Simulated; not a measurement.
# LiF (Fm-3m): Br_F, q = −1, part 2 of 2

How does the lattice of LiF (Fm-3m) respond to Br_F at charge −1, and which states lie at the filling edge? The model is a cell of 54 host atoms with 1 F taken out and 1 Br put in.

Plane-wave PAW DFT, PBEsol; relaxation and single points of a defect supercell at fixed charge in a uniform background.

So far: The structure; Relaxation, PBEsol.

**3. Single point**

Level of this step: plane-wave PAW DFT, PBEsol; single point of a charged defect supercell on the structure relaxed with PBEsol; PAW set soft_1.

Defect states can disperse in a cell of this size, so the energy is taken again at a 2×2×2 shifted mesh, on the relaxed structure. This run also reports how far each state near the gap is spread, and the spin density at the nuclei.

The sampling is now a 2×2×2 shifted mesh.

Contents of qm1_M1.point/input.yaml:

```yaml
crystal:
  checkpoint: "../qm1_M1.relax.run"
  host: checkpoint
total_charge: -1
basis:
  ecutwfc: 420
  xc_grid: 2
hamiltonian:
  xc: pbesol
  pseudopotentials: { kind: paw, paw: { folder: soft_1 }, xc_functional: pbe }
kpoints:
  mp_grid: { grid: [2, 2, 2], shift: [0.5, 0.5, 0.5] }
magnetization:
  spin_polarized: true
  initial_magnetization: 1
  spin_locking: { lock_magnetization: hard }
scf:
  occupations: { method: fermi_dirac, width: 0.01 }
  max_iter: 80
output:
  forces: true
  eigenvalues: true
  charged_corrections:
    epsilon: 2.09
    static_epsilon: 9.46
    defect_position: [0.5, 0.5, 0.5]
  eigenstates: { localisation: true }
  populations: true
  efg: {}
  band_densities: [{ bands: [v1, v1] }, { bands: [c1, c1] }]
  write_density: true
  write_potential: true
  volumetric_format: npy
checkpoint:
  read: "../qm1_M1.relax.run"
  write: "../qm1_M1.point.run"
  compress: false
  write_wavefunctions: false
  write_every: 100000
```

On the command line:

```sh
dft run input.yaml --threads 4 --pin off --max-ram 7536MiB --backend cpu --events-out ev --progress --plain --runs-dir out
```

Numbers of over 12 decimals in the logs are rounded to 6 here.

What it wrote:

```text
[...]
crystal.checkpoint: the structure is that of <dir>, a `relax` run, at its step 5: its result, under pbesol at a charge of -1 e; 54 atoms read, 0 with a starting moment; crystal.structure_sha256 for this input is
[...]
Crystal: 54 atoms, lattice volume = 434.138 Å³
Basis set: ecut = 420 eV, 8441 PW (Γ), exchange–correlation on 120×120×120 points (8 copies of the dense FFT grid, shifted against one another)
Bands: 190, of which v1, the nominal top of the filled ones, is band 136 counted from 1 (135 counted from 0)
Symmetry: 1 space group operations
[...]
k-points: 4 of 8 (time reversal used)
[...]
Starting moments: Σ|m| = 1 μB on 54 of 54 sites; this step starts from the density that it was given
[...]
iter 1 solved again at ethr=1.10e-6 eV; its pass at ethr=3.10e-3 eV (dr2=2.98e-3 eV) is discarded
[...]
SCF iter   8: F=-29099.365248 eV  HF=-29099.365248 eV  |F-HF|=3.42e-10  |Δ(HF+E_count)|=   1.12e-9  Δρ=2.35e-7 (↑2.23e-7 ↓2.35e-7)  dr2=4.95e-10  dr2_m=9.12e-12  M=1.000 μB ∫|m|=1.019 μB  ethr=1.00e-12  ⟨swp⟩=5.5  Hψ=5456  notcnv=0
SCF 1 converged in 8 iterations: F = -29099.365248 eV  dr2 = 4.95e-10
[...]
SCF converged after 8 iterations
Stability checked in part: among states of this total moment the steps that led to this state did not find it unstable. No probe was made; neither looks for a lower state of another moment (fixed_total_moment; see scf.lower_state_search)
Magnetization: 1.0000 μB (136.0000 up, 135.0000 down)
Absolute magnetization: 1.0199 μB (∫|ρ↑−ρ↓|, with the PAW one-centre terms)
[...]
Per-site moments (μB) at R_I (Å): [(0.00641643, 0.807614), (0.0043703, 0.825572), (0.00642208, 0.799100), [... 51 left out ...]
Free energy (F): -29099.365248 eV
[...]
Internal energy: -29099.365248 eV  (E = F + TS)
E sigma→0 (E₀):  -29099.365248 eV
Entropy (-TS):   -0.000000 eV (-0.000 meV/atom)
Fermi energy:    11.011564 (↑ 11.370167, ↓ 6.929715) eV
[...]
--- Forces (eV/Å), atoms counted from 1 ---
  atom   1  Li     0.00000671    -0.00010082    -0.00022785
  atom   2  F      0.00990401     0.00963610     0.00870461
  [... 9 atoms left out ...]
  atom  12  F     -0.01293655     0.00091674     0.01297765
  [... 11 atoms left out ...]
  atom  24  F      0.00064173    -0.01338504     0.01301870
  [... 3 atoms left out ...]
  atom  28  Br    -0.00009385     0.00028343    -0.00037993
  atom  29  Li     0.00424245     0.00465346    -0.00432759
  atom  30  F     -0.00050027    -0.00039716    -0.00548068
  [... 2 atoms left out ...]
  atom  33  Li     0.00359220    -0.00415207     0.00493227
  [... 1 atom left out ...]
  atom  35  Li     0.00385587    -0.00426767    -0.00493034
  [... 9 atoms left out ...]
  atom  45  Li    -0.00381264     0.00480411     0.00491125
  [... 1 atom left out ...]
  atom  47  Li    -0.00381969     0.00407117    -0.00464103
  [... 3 atoms left out ...]
  atom  51  Li    -0.00414719    -0.00456459     0.00399432
  [... 3 atoms left out ...]
  max |Σ_I F_I| component: 8.30e-8 eV/Å
--- PAW observables at the nuclei: V_zz in 10²¹ V/m², potentials from the cell's mean, atoms counted from 1 ---
  [... 22 lines on atoms farther from the defect left out ...]
  atom  12  F  V_zz =    -1.837179   η = 0.5697   by run symmetry: allowed
            electrostatic potential = -735.345630 V   contact ρ = 3115.640931 e/Å³   contact ρ_s (e/Å³): all electrons +0.681494, valence +0.703900
  [... 22 lines on atoms farther from the defect left out ...]
  atom  24  F  V_zz =    -1.836949   η = 0.5697   by run symmetry: allowed
[...]
atom  28  Br V_zz =    +0.220171   η = 0.0029   by run symmetry: allowed
[...]
atom  29  Li V_zz =    -0.074071   η = 0.0284   by run symmetry: allowed
[...]
atom  30  F  V_zz =    -1.806407   η = 0.5594   by run symmetry: allowed
[...]
atom  33  Li V_zz =    -0.074003   η = 0.0265   by run symmetry: allowed
[...]
atom  35  Li V_zz =    -0.073988   η = 0.0268   by run symmetry: allowed
[...]
atom  45  Li V_zz =    -0.074027   η = 0.0267   by run symmetry: allowed
[...]
atom  47  Li V_zz =    -0.073995   η = 0.0266   by run symmetry: allowed
[...]
atom  51  Li V_zz =    -0.074021   η = 0.0287   by run symmetry: allowed
[...]
--- Charged-cell corrections in eV (Makov–Payne, q = -1.000 e, ε = 2.090 of the electrons, 9.460 with the ions) ---
[...]
E_corr1          = +1.314032  (monopole, q²α_M/2εL)
  F Makov-Payne    = n/a  (the rows are of the electrons' constant alone; dft place-levels tells what screens the charge)
[...]
--- Band table (eV; the first three rows and the last of 8) ---
[...]
[... further k-points left out ...]
--- Löwdin populations: 54 sites ---
  site symbol       q [e]    m [muB]
     0     Li      2.2593     0.0405
     1      F      7.7280     0.0095
  [... 9 atoms left out ...]
    11      F      7.7297     0.0078
  [... 11 atoms left out ...]
    23      F      7.7297     0.0078
  [... 3 atoms left out ...]
    27     Br      7.5240     0.0191
    28     Li      2.2651     0.0174
    29      F      7.7296     0.0077
  [... 2 atoms left out ...]
    32     Li      2.2651     0.0173
  [... 1 atom left out ...]
    34     Li      2.2651     0.0173
  [... 9 atoms left out ...]
    44     Li      2.2651     0.0173
  [... 1 atom left out ...]
    46     Li      2.2651     0.0173
  [... 3 atoms left out ...]
    50     Li      2.2650     0.0173
  [... 3 atoms left out ...]
  spilling = 0.006230 (of n_electrons = 271.000000)
--- Band densities, each state counted as filled ---
  window                                       electrons  max residual (eV)  cut levels
  bands: [v1, v1]                    1.000000 + 1.000000             1.1e-4           0
  bands: [c1, c1]                    1.000000 + 1.000000             1.1e-4           0
```

The job ended after 70 s (4 threads of Arm Neoverse V1, shared host; peak memory 2 GiB; 4.4 min of CPU time).

The column dr2 measures how far the density is from self-consistency, as an energy; F and HF (Harris–Foulkes) agree once it is small.

Under PBEsol at a 2×2×2 shifted mesh the largest force component on this structure is 0.02 eV/Å.

States next to the filling edge at the first k-point, on the run's own zero (eigenstates.tsv). The participation number counts the atoms that a state is spread over, of 54; bands count from 0.

| spin | band | energy (eV) | occupation | participation | largest share on | share |
| --- | --- | --- | --- | --- | --- | --- |
| down | 129 | 1.235 | 1.00 | 14.9 | F2 | 0.12 |
| down | 130 | 1.280 | 1.00 | 24.0 | F4 | 0.06 |
| down | 131 | 1.280 | 1.00 | 23.9 | F36 | 0.06 |
| down | 132 | 2.897 | 1.00 | 3.2 | Br28 | 0.55 |
| down | 133 | 3.032 | 1.00 | 3.4 | Br28 | 0.52 |
| down | 134 | 3.032 | 1.00 | 3.4 | Br28 | 0.52 |
| down | 135 | 10.820 | 0.00 | 52.8 | F6 | 0.02 |
| down | 136 | 11.672 | 0.00 | 42.1 | Br28 | 0.05 |
| down | 137 | 11.857 | 0.00 | 45.4 | Li11 | 0.03 |
| down | 138 | 11.910 | 0.00 | 36.6 | Br28 | 0.06 |
| down | 139 | 11.911 | 0.00 | 36.6 | Br28 | 0.06 |
| up | 130 | 1.268 | 1.00 | 24.0 | F4 | 0.06 |
| up | 131 | 1.268 | 1.00 | 23.9 | F36 | 0.06 |
| up | 132 | 2.889 | 1.00 | 3.2 | Br28 | 0.55 |
| up | 133 | 3.025 | 1.00 | 3.4 | Br28 | 0.52 |
| up | 134 | 3.025 | 1.00 | 3.4 | Br28 | 0.52 |
| up | 135 | 10.683 | 1.00 | 52.6 | F6 | 0.02 |
| up | 136 | 11.575 | 0.00 | 42.7 | Br28 | 0.05 |
| up | 137 | 11.725 | 0.00 | 45.3 | Li11 | 0.03 |
| up | 138 | 11.818 | 0.00 | 37.2 | Br28 | 0.06 |
| up | 139 | 11.818 | 0.00 | 37.2 | Br28 | 0.06 |
| up | 140 | 12.119 | 0.00 | 42.8 | F18 | 0.04 |

Löwdin populations of the atoms near the centre, and their excess over far atoms of the same element, which can also hold differences between inequivalent host sites (the log counts sites from 0):

| atom | distance from the centre (Å) | electrons | excess |
| --- | --- | --- | --- |
| Br28 | 0.00 | 7.524 | - |
| Li29 | 2.25 | 2.265 | 0.013 |
| Li35 | 2.25 | 2.265 | 0.013 |
| Li47 | 2.25 | 2.265 | 0.013 |
| Li33 | 2.26 | 2.265 | 0.013 |
| Li45 | 2.26 | 2.265 | 0.013 |
| Li51 | 2.26 | 2.265 | 0.013 |
| F12 | 2.90 | 7.730 | 0.001 |

The atoms' spheres hold 0.26 of the 1 μB, none over 0.01 μB.

Contact couplings A = (2/3) μ0 ge μB gN μN ρs / (2S h), for each element's most abundant magnetic isotope:

| atom | isotope | distance from the centre (Å) | contact spin density (e/Å³) | A (MHz) |
| --- | --- | --- | --- | --- |
| F6 | 19F | 4.05 | 1.20 | 748.9 |
| F18 | 19F | 4.05 | 1.20 | 748.6 |
| F14 | 19F | 4.05 | 1.20 | 748.5 |
| F38 | 19F | 4.05 | 1.20 | 748.3 |
| F42 | 19F | 4.05 | 1.2 | 748.2 |
| F50 | 19F | 4.05 | 1.20 | 747.9 |
| F2 | 19F | 4.91 | 0.996 | 621.1 |
| F54 | 19F | 4.91 | 0.996 | 620.7 |
| F4 | 19F | 4.91 | 0.939 | 585.4 |
| F52 | 19F | 4.91 | 0.939 | 585.2 |

Spin density in the ac plane at fractional y = 0.500, through the centre, with atoms of F and Br within 0.45 Å of it.

Ten even steps from '_' (-0.01 × 1e-2 e/Å³) to '@' (1.60 × 1e-2 e/Å³), each cell a mean:
```
________..::::::..________..........__..........
__________..::::..__________......________......
..__::++..__..::..____==--____....____==::__....
..__..**++____....____==##::__....____##@@::__..
::..____::..____....____--::__......__..##==__..
::::..________________________..::::..__________
::::::..______________________....::::..______..
..::::....____________________......::..........
............__________________..................
____________________....____________________....
____..::____________....______________::::____..
____..##++__________..________________--##==____
______--++..______________....__________====____
....____________________......__________________
........________..____________________..________
....................__________________..........
....____..::::::..______________________..::::::
..________..::::..________________________..::::
..____--..__..::..____..______..______..____..::
..____##@@..__....____++++____....____::++..__..
....__::##--____....__--##::__......____**++____
......__________....____....__..::::..__..::____
........______........________..::::::..________
__....................________....::::::....____
```
Columns run along a (8.5 Å), rows up along c (8.5 Å). Atoms in or near the plane, at fractional coordinates: F at (0.17, 0.17), F at (0.16, 0.50), F at (0.16, 0.84), F at (0.50, 0.16), Br at (0.50, 0.50), F at (0.50, 0.84), F at (0.84, 0.16), F at (0.84, 0.50), F at (0.83, 0.83).

Electrostatic potential energy in the ac plane at fractional y = 0.500, through the centre, with atoms of F and Br within 0.45 Å of it. With pseudopotentials it is smooth inside the atoms' cores, unlike the true potential.

Ten even steps from '_' (-42 eV) to '@' (8 eV), each cell a mean:
```
@@@@@@@@@@@@@@@@@@@@@@@@@@@@@@@@@@@@@@@@@@@@@@@@
@@@@****%%@@@@@@@@@@##++##@@@@@@@@@@%%##%%@@@@@@
@@%%--..::##@@@@@@@@==..::**@@@@@@@@==..--##@@@@
@@@@==____--@@@@@@@@++____::%%@@@@@@++____--%%@@
@@@@%%--__::%%@@@@@@@@==....##@@@@@@%%--__..##@@
@@@@@@%%****@@@@@@@@@@@@**++%%@@@@@@@@%%++==%%@@
@@@@@@@@@@@@@@@@@@@@@@@@@@@@@@@@@@@@@@@@@@@@@@@@
@@@@@@@@@@@@@@@@@@@@@@@@@@@@@@@@@@@@@@@@@@@@@@@@
@@@@@@@@@@@@@@@@@@%%##%%@@@@@@@@@@@@@@@@@@@@@@@@
@@@@####@@@@@@@@@@**--::++%%@@@@@@@@%%##%%@@@@@@
@@%%--..--%%@@@@@@++______--%%@@@@@@++..::**@@@@
@@@@==____==@@@@@@##..______++@@@@@@**..__::##@@
@@@@##::__::%%@@@@%%==______::%%@@@@@@==__..++@@
@@@@@@##====%%@@@@@@%%==..__--##@@@@@@@@++==##@@
@@@@@@@@@@@@@@@@@@@@@@%%##++**%%@@@@@@@@@@@@@@@@
@@@@@@@@@@@@@@@@@@@@@@@@@@@@@@@@@@@@@@@@@@@@@@@@
@@@@@@@@@@@@@@@@@@@@@@@@@@@@@@@@@@@@@@@@@@@@@@@@
@@@@%%##%%@@@@@@@@@@%%%%@@@@@@@@@@@@@@%%@@@@@@@@
@@@@==..--%%@@@@@@@@==::==%%@@@@@@@@**::--##@@@@
@@@@++____--%%@@@@@@==____--@@@@@@@@**____::%%@@
@@@@%%--__..##@@@@@@##::__..##@@@@@@%%--__..++@@
@@@@@@%%++==%%@@@@@@@@##==--##@@@@@@@@%%==--**@@
@@@@@@@@@@@@@@@@@@@@@@@@@@%%@@@@@@@@@@@@@@%%@@@@
@@@@@@@@@@@@@@@@@@@@@@@@@@@@@@@@@@@@@@@@@@@@@@@@
```
Columns run along a (8.5 Å; values clipped at the 3rd and 97th percentile), rows up along c (8.5 Å). Atoms in or near the plane, at fractional coordinates: F at (0.17, 0.17), F at (0.16, 0.50), F at (0.16, 0.84), F at (0.50, 0.16), Br at (0.50, 0.50), F at (0.50, 0.84), F at (0.84, 0.16), F at (0.84, 0.50), F at (0.83, 0.83).

Valence density in the ac plane at fractional y = 0.500, through the centre, with atoms of F and Br within 0.45 Å of it. It is the smooth field of the valence electrons, not physical close to the nuclei.

Values in units of 1e0 e/Å³, 13 rows by 16 columns, each cell a mean:
```
0.2 0.7 0.8 0.2 0.1 0.1 0.4 0.9 0.5 0.1 0.1 0.2 0.6 0.5 0.1 0.1
0.2 2.6 8.2 3.0 0.3 0.1 0.8 6.1 6.4 0.9 0.1 0.4 3.5 6.9 1.7 0.2
0.1 0.8 5.1 4.8 0.7 0.1 0.2 2.6 6.4 2.0 0.2 0.1 1.5 7.1 4.0 0.4
0.1 0.1 0.3 0.5 0.3 0.1 0.1 0.2 0.4 0.4 0.2 0.1 0.1 0.5 0.7 0.3
0.1 0.3 0.2 0.1 0.1 0.2 0.5 0.5 0.3 0.1 0.1 0.1 0.3 0.2 0.1 0.1
0.3 2.0 3.9 1.0 0.2 0.3 1.0 1.0 0.9 0.5 0.1 0.3 2.1 3.8 0.9 0.1
0.2 1.8 9.1 5.6 0.6 0.2 0.7 0.8 0.3 1.1 0.4 0.2 1.9 9.4 5.2 0.5
0.1 0.2 1.1 1.8 0.5 0.1 0.2 0.7 1.0 1.0 0.5 0.1 0.2 1.2 1.7 0.5
0.1 0.1 0.1 0.1 0.1 0.1 0.1 0.2 0.3 0.4 0.2 0.1 0.1 0.1 0.1 0.1
0.2 1.0 1.6 0.5 0.1 0.1 0.5 1.2 0.6 0.1 0.1 0.3 0.9 1.0 0.2 0.1
0.2 1.8 8.9 5.4 0.6 0.1 0.8 6.5 7.4 1.1 0.1 0.3 2.8 9.1 3.4 0.3
0.1 0.3 2.6 4.0 0.9 0.1 0.2 2.0 5.4 1.9 0.2 0.1 0.6 4.4 4.0 0.6
0.1 0.1 0.1 0.3 0.2 0.1 0.1 0.1 0.3 0.4 0.1 0.1 0.1 0.2 0.4 0.2
```
Columns run along a (8.5 Å), rows up along c (8.5 Å). Atoms in or near the plane, at fractional coordinates: F at (0.17, 0.17), F at (0.16, 0.50), F at (0.16, 0.84), F at (0.50, 0.16), Br at (0.50, 0.50), F at (0.50, 0.84), F at (0.84, 0.16), F at (0.84, 0.50), F at (0.83, 0.83).

From the caveats of place-levels on the PBEsol run of this state at a 2×2×2 shifted mesh, each cut to its opening words:

- charge −1 (1 μB): it parts from the run at its places by a charge that spreads by about 2.3 Å along one vector (1.2 Å or more is wide), by its potential at epsilon 2.09, taken [...]
- charge −1 (1 μB): a band-filling correction moves a carrier to the host's band edge, which changes its energy by -0.766 eV
- charge −1 (1 μB): its alignment with the host at atomic sites is doubtful: the cell is too small to show whether the defect's potential has decayed: take a larger one
- charge −1 (1 μB): its moments are held at its close (magnetization.spin_locking), by a field of 0.191 eV a Bohr magneton, and its energy and levels are of the state that this [...]

**4. Outcome**

| Item | Value |
| --- | --- |
| charge | −1 |
| total moment | 1.00 μB, locked in the input |
| energy gained in the first finished relaxation of this state as set up | 2.78 eV, from the randomly displaced start |
| largest displacement from the ideal sites | 0.25 Å |
| neighbours of Br28 | Li 2.26, Li 2.26, Li 2.26, Li 2.26, Li 2.26, Li 2.26 Å |
| move of Br28 off its site | 0.00 Å |
| states at the filling edge | highest filled above lowest empty |

At charge −1 the cell relaxes by 2.78 eV from its start (a figure that depends in part on that start) in its first finished relaxation; after the last one (PBEsol) atoms stand up to 0.25 Å from the ideal sites. place-levels (PBEsol) holds charge −1 at 1 μB, and puts (0/−1) at 9.13 eV (with band filling) above the valence top, with a gap of 9.06 eV. The energy fell by 2.775 eV from the randomly displaced start; against the sites as typed, Li47 ends farthest off, by 0.25 Å. Against a neutral run at the same places, place-levels reads the difference in charge as wide (2.29 Å where it is widest against the cell, wide from 1.20 Å); the carrier so read can be that of either run. Under PBEsol at a 2×2×2 shifted mesh, the highest filled level lies above the lowest empty one, over k-points or spin channels, under a smearing of 0.01 eV. Under PBEsol at a 2×2×2 shifted mesh, the place-levels run that reads this state adds a band-filling term of -0.77 eV, which it does where it finds carriers beyond a band edge of the host. Under PBEsol the spin or a carrier reads as spread out; as far as it is, those hyperfine couplings shrink as the cell grows and aren't those of a centre alone. Limits: the images are only 8.5 Å apart; PBEsol makes the gap too small and tends to spread out bound carriers.

[Logs are printed without paths, hosts, clocks, repeated set-up lines and the standing remarks that a program may print on its own settings, such as how far it seeks lower states.]

[Hosts, paths, dates, database ids (printed as entryN), source tags and the programs' standing remarks are cut or masked in the printed files.]

[A defect's name tells the site on which it was built; relaxed atoms can leave that site.]

[For some hosts the program warned that the k-mesh of the response run may be too coarse for force constants and the static dielectric constant; such warnings are not shown here.]
